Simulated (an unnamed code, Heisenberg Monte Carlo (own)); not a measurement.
**SmClO: checking a spin model with pencil and paper**

Task: from a short table of exchange couplings for SmClO, derive the molecular field and what follows from it.

Calculated with the unnamed code; PBE with U = 6 eV on Sm f; plane-wave spin-polarised DFT, collinear, default PAW files, exchange couplings from one run's states.

**What experiment says.**

For SmOCl, tetragonal layered, DyOCl-type (flux-grown single crystal), “Magnetic properties of van der Waals layered single crystals DyOBr and SmOCl” (2024, arxiv:2401.06741) gives, by magnetic susceptibility: ordering temperature (Neel temperature) 7.1 K.

The database entry behind the starting cell differs from later determinations by our own check (rounded inner coordinates), so it need not match the best structure at ambient conditions.

In doubt: a part-filled 4f shell, where there is one, can sit in one of many states (step 2), so energies may not be the lowest and differences between runs may mislead; derivatives with an open 4f shell can jump between states (step 2), which bears on exchange couplings and what follows from them.

## 1. Set-up

Symmetry: P4/nmm, No. 129, tetragonal system. The conventional cell has a = 3.982 Å, b = 3.982 Å, c = 6.721 Å, α = 90.00°, β = 90.00°, γ = 90.00°. Nearest to Sm lie 4 O at 2.30 Å and 6 Cl at 3.09 to 3.63 Å and 4 Sm at 3.63 Å. Nearest to Cl lie 6 Sm at 3.09 to 3.63 Å. Nearest to O lie 4 Sm at 2.30 Å. Farther neighbours and most contacts between anions are not listed.

## 2. Given

Contents of input.yaml:

```yaml
crystal:
  lattice:
    - [7.964, 0.0, 0.0]
    - [3.982, 3.982, 0.0]
    - [0.0, 0.0, 6.721]
  atoms:
    - { symbol: Sm, position: [0.75, 0.5, 0.17], spin: 4.9 }
    - { symbol: Sm, position: [0.25, 0.5, 0.17], spin: -4.9 }
    - { symbol: Sm, position: [0.25, 0.0, 0.83], spin: 4.9 }
    - { symbol: Sm, position: [0.75, 0.0, 0.83], spin: -4.9 }
    - { symbol: Cl, position: [0.75, 0.5, 0.63] }
    - { symbol: Cl, position: [0.25, 0.5, 0.63] }
    - { symbol: Cl, position: [0.25, 0.0, 0.37] }
    - { symbol: Cl, position: [0.75, 0.0, 0.37] }
    - { symbol: O, position: [0.0, 0.0, 0.0] }
    - { symbol: O, position: [0.5, 0.0, 0.0] }
    - { symbol: O, position: [0.0, 0.5, 0.0] }
    - { symbol: O, position: [0.5, 0.5, 0.0] }
magnetization:
  spin_polarized: true
kpoints:
  mp_grid: { grid: [4, 8, 4] }
  band_path:
    path:
      - [0.0, 0.0, 0.0]
      - [0.5, 0.0, 0.0]
      - [1.0, 0.5, 0.0]
      - [0.5, 0.5, 0.0]
      - [0.0, 0.0, 0.0]
      - [0.0, 0.0, 0.5]
      - [0.5, 0.0, 0.5]
    npoints: 11
hamiltonian:
  xc: pbe
  hubbard:
    sites: [{ species: Sm, l: f, u_eff: 6.0, starting_ns: occupation_matrices }]
scf:
  occupations: { method: fermi_dirac, width: 0.05 }
  lower_state_search: "off"
output:
  write_bands: true
  eigenstates:
    nscf_kmesh: { grid: [4, 8, 6] }
    top_band: c174
    exchange_couplings: { magnetic: [{ species: Sm }] }
checkpoint:
  read: ground.run
```

Started as:

```console
> dft run input.yaml --threads 4 --pin off --max-ram 8192MiB --backend cpu --events-out ev --progress --plain --runs-dir out
```

Numbers of over 12 decimals in the logs are rounded to 6 here.

What it wrote:

```text
Warning: crystal.symmetry: narrowed to the stabiliser of the occupation matrices — unitary ops 8 → 4, anti-unitary 8 → 4; lowered by the specified shells (site 0, l: f), (site 1, l: f), (site 2, l: f), (site 3, l: f); largest admitted image defect 1.2e-15, smallest excluded 6.7e-1 — at a splitting's scale: the group the occupation matrices' own texture admits
[...]
k-point 1 ↑: bands = [... 54 lower, 8.4361, 8.4640, 8.7101, 8.7578, 11.3798, 11.3942, 11.3943, 11.4494, ... 23 higher]
  k-point 2 ↑: bands = [... 54 lower, 8.3288, 8.3659, 8.5883, 8.6611, 11.3852, 11.3913, 11.3977, 11.4396, ... 23 higher]
  k-point 38 ↓: bands = [... 54 lower, 8.4834, 8.4952, 8.5696, 8.6358, 11.3756, 11.3986, 11.4166, 11.4550, ... 23 higher]
Occupation matrices written to <dir>
[key lines of the parts left out:]
SCF converged after 23 iterations (21 of them on 82 bands)
Magnetization: 0.0000 μB (58.0000 up, 58.0000 down)
Free energy (F): -39585.559378 eV
Fermi energy:    10.015041 eV
```

Elapsed: 47 min, on 4 threads of Arm Neoverse V1, shared host; peak memory 4.6 GiB.

This run about the antiferromagnetic state, at constrained moments, gave the couplings below. The convention is E = −Σ J_ij e_i·e_j over ordered pairs of unit vectors, so every pair counts twice and J > 0 favours parallel moments. The Sm atoms that carry the moments see the same couplings, so one of them stands for all; s is +1 for neighbours whose moment is parallel in this state and −1 for opposed ones.

```csv
distance (Å),neighbours z,s,J (meV)
3.63,2,+1,0.142
3.63,2,-1,-0.0535
3.98,4,-1,-0.0563
5.25,2,+1,0.0292
5.25,2,-1,0.019
5.63,4,+1,-0.00267
6.70,4,+1,0.00022
6.70,4,-1,0.00066
6.72,2,+1,0.00901
```

Shells beyond 6.72 Å are left out: from this cut on the running sum stays, over the next shells, within 2.5 % of the sum out to 11.0 Å, so closeness to the program's value is partly built in; the exercise shows the formula.

## 3. Mean-field temperature

In mean field each spin sees h = 2 J₀ m along its own direction, with J₀ = Σ z s J (the 2 comes from counting each pair twice). For classical unit spins m = coth x − 1/x with x = h/k_BT, which is x/3 for small x, so order sets in at k_BT = 2 J₀/3.

| distance (Å) | z × s × J | term (meV) | running J₀ (meV) | 2 J₀/3k_B (K) |
| --- | --- | --- | --- | --- |
| 3.63 | 2 × (+1) × (0.142) | 0.284 | 0.284 | 2.20 |
| 3.63 | 2 × (-1) × (-0.0535) | 0.107 | 0.391 | 3.03 |
| 3.98 | 4 × (-1) × (-0.0563) | 0.225 | 0.616 | 4.77 |
| 5.25 | 2 × (+1) × (0.0292) | 0.0584 | 0.675 | 5.22 |
| 5.25 | 2 × (-1) × (0.019) | -0.038 | 0.637 | 4.93 |
| 5.63 | 4 × (+1) × (-0.00267) | -0.0107 | 0.626 | 4.84 |
| 6.70 | 4 × (+1) × (0.00022) | 8.8e-4 | 0.627 | 4.85 |
| 6.70 | 4 × (-1) × (0.00066) | -0.00264 | 0.624 | 4.83 |
| 6.72 | 2 × (+1) × (0.00901) | 0.0180 | 0.642 | 4.97 |

With k_B = 0.08617 meV/K: T = 2 × 0.6422 / (3 × 0.08617) = 4.97 K. The program, summing all shells, gives 5.10 K.

## 4. A check against total energies

The energy of a collinear order is −Σ z s J a spin, with the signs s of that order. Summed by program over every pair out to 11.0 Å, against the free energies of self-consistent runs at a smearing of 0.05 eV (meV a magnetic atom, above «antiferro q=(1/2,1/2,0) +−+−»; q in fractions of the reciprocal vectors of the smallest cell):

| typed order | from the couplings | self-consistent | largest moment (μB) |
| --- | --- | --- | --- |
| ferro ++ | 0.610 | 0.446 | 4.86 |
| antiferro q=(0,1/2,0) +−+− | 0.632 | 0.473 | 4.86 |
| antiferro q=(0,0,1/2) +−−+ | 0.819 | 0.656 | 4.86 |
| antiferro q=(0,0,1/2) +−+− | 0.980 | 0.806 | 4.86 |
| antiferro +− | 1.17 | 0.993 | 4.86 |

## 5. Results

```yaml
j0_from_the_table: 0.642 meV
mean_field_temperature_by_hand: 4.97 K
mean_field_temperature_of_the_program: 5.10 K
```

The table gives J₀ = 0.642 meV and a mean-field temperature of 4.97 K, 2.6 % from the program's value. Summed by distance, the neighbours at 3.63 Å support the order most, with 0.391 meV. The negative terms, 3 of 9, work against the order and lower J₀ by 0.0513 meV together. The couplings miss the energies of the other orders by up to 37 %; leaving out the last 1 Å of pairs moves the sums by under 0.01 meV. Fluctuations lower the estimate: 3.25 K by Tyablikov, 3.35 K by Monte Carlo (own code), smoothed heat-capacity peak and 3.65 K by its susceptibility peak, against 5.10 K in mean field. Possible causes of the miss against experiment: the U used is a customary value; the sums over empty bands are not converged.

Caveats: The temperatures are classical; quantum spins would order higher, so which level comes nearest to experiment can rest on a cancellation. On simple test lattices, Monte Carlo cells of this size put the heat-capacity peak about 5 % under the transition. This exercise is set only for crystals whose listed pairs give the program's mean-field value within 4 %, so that agreement is no test of the method. Temperatures are for classical spins of fixed length. Couplings of f moments are uncertain: rigid ones can be several times the constrained ones, and both can miss. Leaving out the upper third of the empty bands moves the rigid couplings of this run by 28 % of the largest, so the sums are far from converged. The cell is a database entry; whether it is the phase that this substance takes at low temperature was not checked, so the results belong to this structure alone. The program's own search for lower states was off in the run that this rests on. Compounds of Ce, Sm and Yb can be of mixed valence; a U then imposes a local moment that the real crystal need not have. Open f shells have many stationary orbital fillings and no spin–orbit coupling acts here, so the state need not be the lowest and spin-only moments miss the orbital part.

Computed beside measured:

| quantity | measured | mean field, by hand | Tyablikov | Monte Carlo (own code), smoothed heat-capacity peak | its susceptibility peak |
| --- | --- | --- | --- | --- | --- |
| ordering temperature (K) | 7.1 | 5.0 (-30.0 %) | 3.2 (-54.2 %) | 3.3 (-52.9 %) | 3.7 (-48.6 %) |

Measured values from arxiv:2401.06741 (2024).

Verdict: For the ordering temperature, of the levels listed nearest comes mean field, by hand (-30.0 %) and farthest Tyablikov (-54.2 %). No cell relaxation is part of this session. Limits of convergence are named above.

[Logs and program files are shortened in this print: banners, set-up blocks, solver, clock and traceback lines can be left out without a mark of their own.]

[Logs are printed without paths, hosts, clocks, repeated set-up lines and the standing remarks that a program may print on its own settings, such as how far it seeks lower states.]

[Hosts, paths, dates, database ids (printed as entryN), source tags and the programs' standing remarks are cut or masked in the printed files.]

[Where a cell is said to come from a database of computed structures, the database is the Materials Project.]
